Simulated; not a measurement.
**7Li NMR of paramagnetic LiMnPO4**

Wanted: contact shifts and dipolar anisotropies of 7Li, 31P and 17O in paramagnetic LiMnPO4 at 340 K.

Calculated with an electronic-structure code; DFT, PBEsol+U, plane-wave PAW, default files (PAW set soft_2), collinear spin, scalar-relativistic.

## 1. Set-up

It takes space group Pnma (No. 62, orthorhombic). The conventional cell has a = 6.325 Å, b = 5.631 Å, c = 8.499 Å, α = 90.00°, β = 90.00°, γ = 90.00°. Nearest to Mn lie 6 O at 2.16 to 2.24 Å. Nearest to P lie 4 O at 1.54 to 1.58 Å. Nearest to O lie 1 P at 1.58 Å and 1 Li at 2.09 Å and 2 Mn at 2.24 Å. O has 1 P at 1.54 Å and 1 Li at 2.02 Å and 1 Mn at 2.16 Å nearest. Nearest to O lie 1 P at 1.54 Å and 1 Li at 2.02 Å and 1 Mn at 2.16 Å. Li has 4 O at 2.02 to 2.09 Å nearest. Farther neighbours and most contacts between anions are not listed. That group holds within 0.01 Å; judged at 0.001 Å it is P2_1/m (No. 11).

The cell is a computed entry of the Materials Project; it need not be the form that is stable at ambient conditions. The atoms were relaxed beforehand at this level of theory at fixed cell, with all moments parallel.

## 2. The ferromagnetic state

With all Mn moments parallel, the spin density at each nucleus is that of the fully magnetised paramagnet. A Hubbard U holds the open shell closer to the ion than the plain functional does, which changes how much spin reaches the ligands.

Contents of input.yaml:

```yaml
crystal:
  lattice:
    - [6.3247580004, 0.0, 0.0]
    - [0.0, 5.630592, 0.0]
    - [-0.0001997867, 0.0, 8.4993559982]
  atoms:
    - { symbol: Mn, position: [0.5008238827, 0.75, 0.2496596876], spin: 5.0 }
    - { symbol: Mn, position: [0.4991761173, 0.25, 0.7503403124], spin: 5.0 }
    - { symbol: Mn, position: [0.9989912479, 0.25, 0.7496852818], spin: 5.0 }
    - { symbol: Mn, position: [0.0010087521, 0.75, 0.2503147182], spin: 5.0 }
    - { symbol: P, position: [0.7513077452, 0.25, 0.3974197226] }
    - { symbol: P, position: [0.748531503, 0.75, 0.8974020353] }
    - { symbol: P, position: [0.251468497, 0.25, 0.1025979647] }
    - { symbol: P, position: [0.2486922548, 0.75, 0.6025802774] }
    - { symbol: O, position: [0.7491436801, 0.5282747042, 0.7835621419] }
    - { symbol: O, position: [0.7491436801, 0.9717252958, 0.7835621419] }
    - { symbol: O, position: [0.7507117568, 0.0282543385, 0.2835601574] }
    - { symbol: O, position: [0.7507117568, 0.4717456615, 0.2835601574] }
    - { symbol: O, position: [0.2492882432, 0.5282543385, 0.7164398426] }
    - { symbol: O, position: [0.2492882432, 0.9717456615, 0.7164398426] }
    - { symbol: O, position: [0.2508563199, 0.4717252958, 0.2164378581] }
    - { symbol: O, position: [0.2508563199, 0.0282747042, 0.2164378581] }
    - { symbol: O, position: [0.5469019345, 0.75, 0.9982710048] }
    - { symbol: O, position: [0.9529511556, 0.25, 0.4983519795] }
    - { symbol: O, position: [0.0470488444, 0.75, 0.5016480205] }
    - { symbol: O, position: [0.4530980655, 0.25, 0.0017289952] }
    - { symbol: O, position: [0.5504508314, 0.25, 0.4993578354] }
    - { symbol: O, position: [0.9493206715, 0.75, 0.9993596338] }
    - { symbol: O, position: [0.0506793285, 0.25, 0.0006403662] }
    - { symbol: O, position: [0.4495491686, 0.75, 0.5006421646] }
    - { symbol: Li, position: [0.7517320904, 0.25, 0.0860665348] }
    - { symbol: Li, position: [0.7479587002, 0.75, 0.5860084918] }
    - { symbol: Li, position: [0.2520412998, 0.25, 0.4139915082] }
    - { symbol: Li, position: [0.2482679096, 0.75, 0.9139334652] }
magnetization:
  spin_polarized: true
kpoints:
  mp_grid: { grid: [4, 4, 3] }
scf:
  lower_state_search: "off"
  occupations: { method: fermi_dirac, width: 0.02 }
hamiltonian:
  xc: pbesol
  hubbard: [{ species: Mn, l: d, u_eff: 3.9 }]
output:
  efg:
    contact_densities: true
    quadrupole_moments_barn: { Mn: 0.33, O: -0.02558, Li: -0.0401 }
  forces: false
  write_density: true
  write_potential: true
  elf: true
  volumetric_format: npy
```

Started as:

```console
$ dft run input.yaml --threads 4 --pin off --max-ram 16384MiB --backend cpu --events-out ev --progress --plain --runs-dir out
```

Numbers of over 12 decimals in the logs are rounded to 6 here.

Log:

```text
[a pick of lines, long numbers rounded; other set-up, energy and force rows are left out]
Functional definition: PBEsol
Crystal: 28 atoms, lattice volume = 302.680 Å³
Basis set: ecut = 420 eV, 5923 PW (Γ)
Symmetry: 4 space group operations
Magnetic group: BNS 11.50 (UNI 57), of the structure as read, at distance tolerance 6.7e-5 Å
k-points: 21 of 48
Functional: x = pbesol(κ = 0.804, μ = 0.123457), c = pbesol(β = 0.046)
SCF iter   1: F=—  HF=-28265.182425 eV  |F-HF|=—  |Δ(HF+E_count)|=         —  Δρ=2.28e-1 (↑9.10e-2 ↓2.28e-1)  dr2=3.61e2  dr2_m=1.53e1  M=12.956 μB ∫|m|=12.986 μB  β_m=0.30  ethr=3.10e-3  ⟨swp⟩=6.4  Hψ=23640  notcnv=0  defer=344
preconditioner: auto → Kerker (q_TF=auto, 2.520 Å⁻¹)  [metal: Δε(μ)=0.005 eV  Ē_g=14.234 eV  σ=0.020 eV  W_gap=0.07  n_scr=86 (ndim 8)  ℏωp=26.0 eV  f_vac=0.000  D(μ)=40.54/eV (n_scr^D=604)]
SCF iter   2: F=—  HF=-28241.473396 eV  |F-HF|=—  |Δ(HF+E_count)|=    2.37e1  Δρ=4.25e-2 (↑4.25e-2 ↓4.13e-2)  dr2=2.03e1  dr2_m=1.76e-1  M=20.000 μB ∫|m|=20.002 μB  β_m=0.30  ethr=3.10e-3  ⟨swp⟩=4.0  Hψ=12882  notcnv=0  defer=1036
preconditioner: auto → Resta (q_TF=auto, 2.520 Å⁻¹)  ε∞=4.0  [insulator: Δε(μ)=2.887 eV  Ē_g=15.033 eV  σ=0.020 eV  W_gap=1.00  n_scr=86 (ndim 8)  ℏωp=26.0 eV  f_vac=0.000  D(μ)=0.00/eV (n_scr^D=0)  ε∞_Penn≈4.0]
SCF iter   3: F=—  HF=-28237.346522 eV  |F-HF|=—  |Δ(HF+E_count)|=    4.13e0  Δρ=2.38e-2 (↑2.38e-2 ↓2.27e-2)  dr2=6.38e0  dr2_m=1.17e-1  M=20.000 μB ∫|m|=20.003 μB  β_m=0.30  ethr=3.10e-3  ⟨swp⟩=2.7  Hψ=9661  notcnv=0  defer=1047
SCF iter   4: F=—  HF=-28236.552114 eV  |F-HF|=—  |Δ(HF+E_count)|=   7.94e-1  Δρ=1.62e-2 (↑1.62e-2 ↓1.57e-2)  dr2=2.68e0  dr2_m=6.37e-2  M=20.000 μB ∫|m|=20.005 μB  β_m=0.55  ethr=3.10e-3  ⟨swp⟩=2.4  Hψ=7074  notcnv=0  defer=1041
SCF iter   5: F=—  HF=-28236.484323 eV  |F-HF|=—  |Δ(HF+E_count)|=   6.78e-2  Δρ=4.84e-3 (↑4.55e-3 ↓4.84e-3)  dr2=1.94e-1  dr2_m=2.17e-3  M=20.000 μB ∫|m|=20.015 μB  β_m=0.63  ethr=1.42e-3  ⟨swp⟩=3.7  Hψ=8308  notcnv=0  defer=1041
SCF iter   6: F=—  HF=-28236.557164 eV  |F-HF|=—  |Δ(HF+E_count)|=   7.28e-2  Δρ=1.45e-3 (↑1.45e-3 ↓1.30e-3)  dr2=1.95e-2  dr2_m=3.95e-4  M=20.000 μB ∫|m|=20.019 μB  β_m=0.81  ethr=1.03e-4  ⟨swp⟩=3.5  Hψ=8803  notcnv=0  defer=1041
SCF iter   7: F=—  HF=-28236.564770 eV  |F-HF|=—  |Δ(HF+E_count)|=   7.61e-3  Δρ=4.53e-4 (↑4.53e-4 ↓3.99e-4)  dr2=1.68e-3  dr2_m=9.74e-6  M=20.000 μB ∫|m|=20.018 μB  β_m=0.84  ethr=1.03e-5  ⟨swp⟩=2.9  Hψ=7948  notcnv=0  defer=1041
SCF iter   8: F=—  HF=-28236.565537 eV  |F-HF|=—  |Δ(HF+E_count)|=   7.67e-4  Δρ=2.85e-4 (↑2.85e-4 ↓2.84e-4)  dr2=7.79e-4  dr2_m=4.94e-6  M=20.000 μB ∫|m|=20.018 μB  β_m=0.79  ethr=8.94e-7  ⟨swp⟩=2.7  Hψ=8333  notcnv=0  defer=1039
SCF iter   9: F=—  HF=-28236.565584 eV  |F-HF|=—  |Δ(HF+E_count)|=   4.68e-5  Δρ=1.09e-4 (↑1.09e-4 ↓7.89e-5)  dr2=8.82e-5  dr2_m=2.27e-6  M=20.000 μB ∫|m|=20.018 μB  β_m=0.78  ethr=4.15e-7  ⟨swp⟩=2.0  Hψ=6790  notcnv=0  defer=1039
SCF iter  10: F=—  HF=-28236.565389 eV  |F-HF|=—  |Δ(HF+E_count)|=   1.95e-4  Δρ=3.82e-5 (↑3.82e-5 ↓2.74e-5)  dr2=8.56e-6  dr2_m=6.91e-7  M=20.000 μB ∫|m|=20.018 μB  β_m=0.71  ethr=4.69e-8  ⟨swp⟩=2.0  Hψ=8953  notcnv=0  defer=1039
SCF iter  11: F=—  HF=-28236.565391 eV  |F-HF|=—  |Δ(HF+E_count)|=   2.07e-6  Δρ=8.68e-6 (↑8.68e-6 ↓7.13e-6)  dr2=5.58e-7  dr2_m=6.62e-8  M=20.000 μB ∫|m|=20.018 μB  β_m=0.85  ethr=4.55e-9  ⟨swp⟩=2.8  Hψ=9338  notcnv=0  defer=1039
SCF iter  12: F=-28236.565391 eV  HF=-28236.565391 eV  |F-HF|=1.63e-8  |Δ(HF+E_count)|=   3.29e-7  Δρ=2.95e-6 (↑2.95e-6 ↓1.83e-6)  dr2=5.50e-8  dr2_m=2.92e-9  M=20.000 μB ∫|m|=20.018 μB  ethr=5.32e-11  ⟨swp⟩=14.5  Hψ=29213  notcnv=0
SCF 1 converged in 12 iterations: F = -28236.565391 eV  dr2 = 5.50e-8
SCF converged after 12 iterations
Magnetization: 20.0000 μB (104.0000 up, 84.0000 down)
Absolute magnetization: 20.0185 μB (∫|ρ↑−ρ↓|, with the PAW one-centre terms)
Per-site moments (μB) at R_I (Å): [(4.240877, 0.889528), (4.240877, 0.889528), (4.240463, 0.889317), (4.240463, 0.889317), (0.00789404, 0.634014), (0.00789654, 0.633874), (0.00789654, 0.633874), (0.00789404, 0.634014), (0.033911, 0.651543), (0.033911, 0.651543), (0.033863, 0.651622), (0.033863, 0.651622), (0.033863, 0.651622), (0.033863, 0.651622), (0.033911, 0.651543), (0.033911, 0.651543), (0.016003, 0.633874), (0.016007, 0.634014), (0.016007, 0.634014), (0.016003, 0.633874), (0.016059, 0.634306), (0.016040, 0.634185), (0.016040, 0.634185), (0.016059, 0.634306), (0.000355754, 0.833340), (0.000359423, 0.834080), (0.000359423, 0.834080), (0.000355754, 0.833340)]
Free energy (F): -28236.565391 eV
Fermi energy:    8.290677 eV
--- PAW observables at the nuclei: V_zz in 10²¹ V/m², potentials from the cell's mean, atoms counted from 1 ---
  atom   1  Mn V_zz =    -2.585583   η = 0.7423   by run symmetry: allowed   C_q = -20.6313 MHz
            electrostatic potential = -3026.564549 V   contact ρ = 87571.897285 e/Å³   contact ρ_s (e/Å³): all electrons -4.736441, valence +5.283371
  atom   2  Mn V_zz =    -2.585583   η = 0.7423   by run symmetry: allowed   C_q = -20.6313 MHz
            electrostatic potential = -3026.564549 V   contact ρ = 87571.897285 e/Å³   contact ρ_s (e/Å³): all electrons -4.736441, valence +5.283371
[...]
electrostatic potential = -621.043324 V   contact ρ = 2142.417724 e/Å³   contact ρ_s (e/Å³): all electrons +0.804295, valence +0.849857
  atom  11  O  V_zz =    +9.151598   η = 0.0901   by run symmetry: allowed   C_q = -5.6605 MHz
            electrostatic potential = -621.044660 V   contact ρ = 2142.422798 e/Å³   contact ρ_s (e/Å³): all electrons +0.803631, valence +0.849104
  atom  12  O  V_zz =    +9.151598   η = 0.0901   by run symmetry: allowed   C_q = -5.6605 MHz
            electrostatic potential = -621.044660 V   contact ρ = 2142.422798 e/Å³   contact ρ_s (e/Å³): all electrons +0.803631, valence +0.849104
  atom  13  O  V_zz =    +9.151598   η = 0.0901   by run symmetry: allowed   C_q = -5.6605 MHz
            electrostatic potential = -621.044660 V   contact ρ = 2142.422798 e/Å³   contact ρ_s (e/Å³): all electrons +0.803631, valence +0.849104
  atom  14  O  V_zz =    +9.151598   η = 0.0901   by run symmetry: allowed   C_q = -5.6605 MHz
            electrostatic potential = -621.044660 V   contact ρ = 2142.422798 e/Å³   contact ρ_s (e/Å³): all electrons +0.803631, valence +0.849104
  atom  15  O  V_zz =    +9.148206   η = 0.0895   by run symmetry: allowed   C_q = -5.6584 MHz
            electrostatic potential = -621.043324 V   contact ρ = 2142.417724 e/Å³   contact ρ_s (e/Å³): all electrons +0.804295, valence +0.849857
  atom  16  O  V_zz =    +9.148206   η = 0.0895   by run symmetry: allowed   C_q = -5.6584 MHz
            electrostatic potential = -621.043324 V   contact ρ = 2142.417724 e/Å³   contact ρ_s (e/Å³): all electrons +0.804295, valence +0.849857
  atom  17  O  V_zz =    +9.139118   η = 0.4130   by run symmetry: allowed   C_q = -5.6527 MHz
            electrostatic potential = -621.488795 V   contact ρ = 2142.411565 e/Å³   contact ρ_s (e/Å³): all electrons +0.372717, valence +0.395141
  atom  18  O  V_zz =    +9.147185   η = 0.4132   by run symmetry: allowed   C_q = -5.6577 MHz
            electrostatic potential = -621.487710 V   contact ρ = 2142.417274 e/Å³   contact ρ_s (e/Å³): all electrons +0.372458, valence +0.394898
  atom  19  O  V_zz =    +9.147185   η = 0.4132   by run symmetry: allowed   C_q = -5.6577 MHz
            electrostatic potential = -621.487710 V   contact ρ = 2142.417274 e/Å³   contact ρ_s (e/Å³): all electrons +0.372458, valence +0.394898
  atom  20  O  V_zz =    +9.139118   η = 0.4130   by run symmetry: allowed   C_q = -5.6527 MHz
            electrostatic potential = -621.488795 V   contact ρ = 2142.411565 e/Å³   contact ρ_s (e/Å³): all electrons +0.372717, valence +0.395141
  atom  21  O  V_zz =    +9.189024   η = 0.3957   by run symmetry: allowed   C_q = -5.6836 MHz
            electrostatic potential = -621.480397 V   contact ρ = 2142.400973 e/Å³   contact ρ_s (e/Å³): all electrons +0.377293, valence +0.399602
  atom  22  O  V_zz =    +9.185695   η = 0.3950   by run symmetry: allowed   C_q = -5.6816 MHz
            electrostatic potential = -621.481938 V   contact ρ = 2142.399482 e/Å³   contact ρ_s (e/Å³): all electrons +0.376943, valence +0.399227
  atom  23  O  V_zz =    +9.185695   η = 0.3950   by run symmetry: allowed   C_q = -5.6816 MHz
            electrostatic potential = -621.481938 V   contact ρ = 2142.399482 e/Å³   contact ρ_s (e/Å³): all electrons +0.376943, valence +0.399227
  atom  24  O  V_zz =    +9.189024   η = 0.3957   by run symmetry: allowed   C_q = -5.6836 MHz
            electrostatic potential = -621.480397 V   contact ρ = 2142.400973 e/Å³   contact ρ_s (e/Å³): all electrons +0.377293, valence +0.399602
  atom  25  Li V_zz =    -0.197888   η = 0.0831   by run symmetry: allowed   C_q = +0.1919 MHz
            electrostatic potential = -169.264036 V   contact ρ = 92.921383 e/Å³   contact ρ_s (e/Å³): all electrons -0.000413, valence -0.000339
  atom  26  Li V_zz =    -0.198161   η = 0.0844   by run symmetry: allowed   C_q = +0.1921 MHz
            electrostatic potential = -169.263560 V   contact ρ = 92.921321 e/Å³   contact ρ_s (e/Å³): all electrons -0.000398, valence -0.000323
  atom  27  Li V_zz =    -0.198161   η = 0.0844   by run symmetry: allowed   C_q = +0.1921 MHz
            electrostatic potential = -169.263560 V   contact ρ = 92.921321 e/Å³   contact ρ_s (e/Å³): all electrons -0.000398, valence -0.000323
  atom  28  Li V_zz =    -0.197888   η = 0.0831   by run symmetry: allowed   C_q = +0.1919 MHz
            electrostatic potential = -169.264036 V   contact ρ = 92.921383 e/Å³   contact ρ_s (e/Å³): all electrons -0.000413, valence -0.000339
--- Band table (eV; the first three rows and the last of 42) ---
  k-point 0 ↑: bands = ["-73.4828", "-73.4828", "-73.4799", "-73.4798", "-42.4362", "-42.4361", "-42.4058", "-42.4058", "-42.3475", "-42.3475", "-42.3433", "-42.3432", "-42.3242", "-42.3241", "-42.3211", "-42.3211", "-36.7843", "-36.7842", "-36.7837", "-36.7836", "-14.5665", "-14.3238", "-14.3121", "-14.2129", "-12.0590", "-11.9931", "-11.9631", "-11.9289", "-11.9204", "-11.8988", "-11.8859", "-11.8778", "-11.8768",  [...]
  k-point 1 ↑: bands = ["-73.4828", "-73.4828", "-73.4799", "-73.4798", "-42.4362", "-42.4362", "-42.4058", "-42.4058", "-42.3475", "-42.3475", "-42.3433", "-42.3432", "-42.3242", "-42.3242", "-42.3211", "-42.3211", "-36.7842", "-36.7842", "-36.7838", "-36.7837", "-14.5225", "-14.4184", "-14.2562", "-14.2237", "-12.0022", "-11.9753", "-11.9431", "-11.9395", "-11.9219", "-11.9070", "-11.9008", "-11.8941", "-11.8833",  [...]
  k-point 2 ↑: bands = ["-73.4828", "-73.4828", "-73.4799", "-73.4798", "-42.4362", "-42.4361", "-42.4058", "-42.4058", "-42.3475", "-42.3475", "-42.3433", "-42.3432", "-42.3242", "-42.3241", "-42.3211", "-42.3211", "-36.7843", "-36.7842", "-36.7838", "-36.7837", "-14.5108", "-14.3255", "-14.3127", "-14.2344", "-12.1418", "-11.9914", "-11.9830", "-11.9204", "-11.8972", "-11.8751", "-11.8703", "-11.8701", "-11.8653",  [...]
  k-point 20 ↓: bands = ["-68.4499", "-68.4499", "-68.4479", "-68.4479", "-37.4876", "-37.4876", "-37.4857", "-37.4857", "-37.3955", "-37.3955", "-37.3934", "-37.3934", "-37.3717", "-37.3717", "-37.3699", "-37.3699", "-36.7838", "-36.7838", "-36.7834", "-36.7834", "-14.2665", "-14.2665", "-14.2629", "-14.2629", "-11.9612", "-11.9612", "-11.9594", "-11.9594", "-11.8083", "-11.8083", "-11.8073", "-11.8073", "-11.6535", [...]
Occupation matrices written to <dir>
```

Elapsed: 64 s, on 4 threads of Arm Neoverse V1, shared host; peak memory 2.1 GiB; 4.2 min of CPU time.

The cell holds 20.00 μB on 4 Mn, so S = 2.50. The contact field is B = (2μ₀/3) μB ρ_s, 7.769 T for 1 e/Å³, and A_iso = γB/(2πS) sums over all ions. The valence part leaves out the polarisation of the shells that the files keep in the core (H has none; for Li and Na most or all inner electrons count as valence):

```tsv
site	atom	atoms in cell	links to Mn	field (T)	valence part (T)	A_iso (MHz)
Li	25	4	6 Mn through links of 102 to 108° (6)	-0.00321	-0.00263	-0.0213
P	5	4	6 Mn through links of 129 to 133° (6)	3.84	3.77	26.5
O(1)	9	8	bonded to 2 Mn at 2.24 Å	6.25	6.60	-14.4
O(2)	17	4	bonded to 1 Mn at 2.16 Å	2.90	3.07	-6.69
O(3)	21	4	bonded to 1 Mn at 2.16 Å	2.93	3.10	-6.77
```

Spin density in the ac plane at fractional y = 0.250, with atoms of Mn and P and O and Li within 0.2 Å of it.

Values in e/Å³, 13 rows by 16 columns, each cell a mean:
```
0.0 0.0 0.0 0.0 0.0 0.0 0.0 0.0 0.0 0.0 0.0 0.0 0.0 0.0 0.0 0.0
0.2 0.1 0.0 0.0 0.0 0.0 0.1 0.1 0.2 0.1 0.0 0.0 0.0 0.0 0.1 0.1
3.7 1.2 0.2 0.0 0.0 0.1 0.5 2.6 3.8 1.2 0.2 0.0 0.0 0.1 0.5 2.6
5.2 1.6 0.2 0.0 0.0 0.1 0.6 3.5 5.1 1.6 0.2 0.0 0.0 0.1 0.6 3.5
0.3 0.2 0.1 0.0 0.0 0.0 0.1 0.3 0.3 0.2 0.0 0.0 0.0 0.0 0.1 0.3
0.0 0.0 0.0 0.0 0.0 0.0 0.0 0.0 0.0 0.0 0.0 0.0 0.0 0.0 0.0 0.0
0.0 0.0 0.0 0.0 0.0 0.0 0.0 0.0 0.0 0.0 0.0 0.0 0.0 0.0 0.0 0.0
0.0 0.0 0.0 0.0 0.0 0.0 0.0 0.0 0.0 0.0 0.0 0.0 0.0 0.0 0.0 0.0
0.0 0.0 0.0 0.0 0.0 0.0 0.0 0.0 0.0 0.0 0.0 0.0 0.0 0.0 0.0 0.0
0.0 0.0 0.0 0.0 0.0 0.0 0.0 0.0 0.0 0.0 0.0 0.0 0.0 0.0 0.0 0.0
0.0 0.0 0.0 0.0 0.0 0.0 0.0 0.0 0.0 0.0 0.0 0.0 0.0 0.0 0.0 0.0
0.0 0.0 0.0 0.0 0.0 0.0 0.0 0.0 0.0 0.0 0.0 0.0 0.0 0.0 0.0 0.0
0.0 0.0 0.0 0.0 0.0 0.0 0.0 0.0 0.0 0.0 0.0 0.0 0.0 0.0 0.0 0.0
```
Columns run along a (6.3 Å), rows up along c (8.5 Å). Atoms in or near the plane, at fractional coordinates: Mn at (0.50, 0.75), Mn at (0.00, 0.75), P at (0.75, 0.40), P at (0.25, 0.10), O at (0.95, 0.50), O at (0.45, 0.00), O at (0.55, 0.50), O at (0.05, 0.00), Li at (0.75, 0.09), Li at (0.25, 0.41).

[end of part 1 of 2]

[Logs are printed without paths, hosts, clocks, repeated set-up lines and the standing remarks that a program may print on its own settings, such as how far it seeks lower states.]

[Hosts, paths, dates, database ids (printed as entryN), source tags and the programs' standing remarks are cut or masked in the printed files.]
